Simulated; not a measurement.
# AlP (F-43m): modes against uniaxial strain along [110], part 2 of 2

Wanted: the shifts of the zone-centre modes of AlP (F-43m) with strain.

DFT PBE, scalar-relativistic, plane waves, PAW; PAW set soft_1.

So far, highest optical mode at the zone centre (no LO-TO term) (cm⁻¹): step 4 (zone-centre response at rest) 426; step 6 (strain 4 %) 425.

The database entry behind the starting cell differs from later determinations by our own check (0.1 to 0.3 % short, probably kX units), so it need not match the best structure at ambient conditions.

## (7) Relaxation of a member: uniaxial strain of -4 % along [110] (continued)

Step by step:

| step | energy less that of the first step (eV) | largest force component (eV/Å) | pressure (GPa) | volume (Å³) |
| --- | --- | --- | --- | --- |
| 1 | 0.0000 | 0.0952 | 2.26 | 40.68 |
| 2 | -0.0007 | 0.0369 | 1.88 | 40.83 |
| 3 | -0.0008 | 0.0009 | 1.79 | 40.87 |
| 4* | -0.0008 | 0.0009 | 1.79 | 40.87 |

Relaxation steps marked * repeat the geometry before them on a plane-wave basis chosen anew for their cell, so energy and pressure can jump there.

The run keeps the 4 symmetry operations that it works with, so distortions that break them were not tested.

| conventional cell, symmetrised | before | after | change |
| --- | --- | --- | --- |
| a (Å) | 3.738 | 3.738 | -0.0 % |
| b (Å) | 3.898 | 3.899 | +0.0 % |
| c (Å) | 5.583 | 5.608 | +0.4 % |
| volume (Å³/atom) | 20.34 | 20.43 | +0.5 % |

Final coordinates:

```xyz
2
Lattice="-0.0568 2.7003 2.8038 2.7003 -0.0568 2.8038 2.6434 2.6434 0.0000" Properties=species:S:1:pos:R:3 pbc="T T T"
Al    0.0000    0.0000    0.0170
P     3.9652    3.9652    4.1887
```

This step gave:

| Quantity | Value |
| --- | --- |
| pressure | 1.788 GPa |
| gap on the k-mesh | 1.258 eV |
| volume per atom | 20.43 Å³ |

The largest force component left is 0.89 meV/Å.

## (8) Modes of this member: uniaxial strain of -4 % along [110]

The zone-centre modes follow for uniaxial strain of -4 % along [110].

File input.yaml:

```yaml
crystal:
  lattice:
    - [-0.056815385, 2.7002507808, 2.8038369159]
    - [2.7002507808, -0.056815385, 2.8038369159]
    - [2.6434353958, 2.6434353958, 0.0]
  atoms:
    - { symbol: Al, position: [0.0030367094, 0.0030367094, -0.0030367094] }
    - { symbol: P, position: [0.7469632906, 0.7469632906, 0.7530367094] }
kpoints:
  mp_grid: { grid: [12, 12, 12] }
hamiltonian:
  xc: pbe
  pseudopotentials: { kind: paw, paw: { folder: soft_1 } }
scf:
  occupations: { method: fixed }
output:
  eigenvalues: true
phonons:
  method: dfpt
```

Command:

```console
> dft run input.yaml --threads 4 --pin off --max-ram 10240MiB --backend cpu --events-out ev --progress --plain --runs-dir out
```

Wall time 13 s (4 threads of Arm Neoverse V2, shared host); peak memory 0.69 GiB.

This step gave:

| Property | Result |
| --- | --- |
| sum-rule residual before enforcement | 1.55e-4 eV/Å² |
| highest optical mode at the zone centre (no LO-TO term) | 440.5 cm⁻¹ |
| lowest optical zone-centre mode | 430.0 cm⁻¹ |

Without the LO-TO term. Patterns of degenerate modes are one choice out of their space. Modes at Γ, with each element's share of the kinetic energy:

| mode | frequency (cm⁻¹) | symmetry | Al % | P % |
| --- | --- | --- | --- | --- |
| 1 | 0.0 | acoustic | 47 | 53 |
| 2 | 0.0 | acoustic | 47 | 53 |
| 3 | 0.0 | acoustic | 47 | 53 |
| 4 | 430.0 | B2 | 53 | 47 |
| 5 | 437.2 | B1 | 53 | 47 |
| 6 | 440.5 | A1 | 53 | 47 |

Without the LO-TO term the lowest optical mode is real, 430 cm⁻¹, and the highest lies at 440.5 cm⁻¹.

For the highest optical mode at the zone centre (no LO-TO term), step 4 gave 426 cm⁻¹; this run, with strain -4 %, gives 441 cm⁻¹ (+3 %).

## (9) The series together

The members are set side by side, also those not shown above.

Stress is positive in compression; energies are extrapolated to zero smearing, and E0 is that at rest; the edges not held and the atoms are relaxed in each cell. State of the crystal along the series:

```
strain (%)  stress along the axis (GPa)  free strain along [-110] (%)  free strain along [001] (%)  E - E0 (meV/atom)  gap on mesh (eV)
        -4                        5.369                        0.1267                        1.825              13.81             1.258
        -3                        3.949                        0.0909                        1.386              7.647             1.361
        -2                        2.583                       0.05853                       0.9361              3.346             1.457
        -1                        1.268                       0.02801                       0.4729              0.825             1.547
         0                     0.005522                             0                            0                  0             1.632
         1                       -1.214                      -0.01976                       -0.477             0.7917             1.573
         2                       -2.382                      -0.03761                      -0.9692               3.12             1.505
         3                       -3.504                      -0.05167                       -1.472              6.911             1.428
         4                       -4.581                      -0.06246                       -1.987              12.09             1.345
```

Without the LO-TO term; optical modes are counted from below at rest and tracked from member to member by their patterns, and modes that stay within 0.3 cm⁻¹ of each other stand once; labels, where given, are those at rest; the edges not held and the atoms are relaxed in each cell. Optical modes along the series:

| strain (%) | optical mode 1 T2, moving along [110] (cm⁻¹) | optical mode 2 T2, moving along [001] (cm⁻¹) | optical mode 3 T2, moving along [-110] (cm⁻¹) |
| --- | --- | --- | --- |
| -4 | 437.2 | 440.5 | 430 |
| -3 | 435.3 | 436.9 | 428.9 |
| -2 | 432.9 | 433.4 | 427.9 |
| -1 | 429.9 | 429.9 | 427.2 |
| 0 | 426.5 | 426.5 | 426.5 |
| 1 | 422.5 | 423.1 | 425.8 |
| 2 | 418.1 | 419.8 | 425.4 |
| 3 | 413.3 | 416.6 | 425 |
| 4 | 407.9 | 413.6 | 424.9 |

Value and slope at zero strain of a cubic (a lower polynomial where under five rows exist) through the rows within 2 % of rest. Slopes at rest:

| mode | frequency (cm⁻¹) | shift per percent of strain (cm⁻¹) | shift per GPa of compressive stress (cm⁻¹) |
| --- | --- | --- | --- |
| optical mode 1 T2, moving along [110] | 426.4 | -3.68 | 2.96 |
| optical mode 2 T2, moving along [001] | 426.4 | -3.4 | 2.74 |
| optical mode 3 T2, moving along [-110] | 426.5 | -0.67 | 0.54 |

## (10) Outcome

| Item | Value |
| --- | --- |
| members | 9 |
| highest optical mode at the zone centre (no LO-TO term), at rest | 426.5 cm⁻¹ |
| Young’s modulus along [110] | 124 GPa |
| optical mode 1 T2, moving along [110], shift per percent | -3.68 cm⁻¹ |
| optical mode 2 T2, moving along [001], shift per percent | -3.40 cm⁻¹ |
| optical mode 3 T2, moving along [-110], shift per percent | -0.67 cm⁻¹ |

What this shows: The stress changes by 1.24 GPa for each percent, a Young’s modulus of 124 GPa along [110]. For each percent the free edges respond with -0.02 % along [-110] and -0.47 % along [001]. The strain lowers the symmetry: the level at 426.5 cm⁻¹ splits, into 437.2, 440.5 and 430.0 cm⁻¹ at -4 %. The fastest shift in the table of slopes is -3.7 cm⁻¹ for each percent (optical mode 1 T2, moving along [110]), or 3.0 cm⁻¹ for each GPa of compressive stress. For small strain, the measured shift of a line that Raman or infrared light can see, divided by its slope, estimates the stress, if the state of stress is of this kind. For infrared-active modes these slopes hold for the transverse lines; longitudinal ones carry the field and shift otherwise. These are harmonic frequencies at zero temperature: anharmonic shifts, linewidths and thermal expansion are left out. Only the zone centre was solved, so an instability at another wavevector cannot show here.

[Logs are printed without paths, hosts, clocks, repeated set-up lines and the standing remarks that a program may print on its own settings, such as how far it seeks lower states.]

[Hosts, paths, dates, database ids (printed as entryN), source tags and the programs' standing remarks are cut or masked in the printed files.]
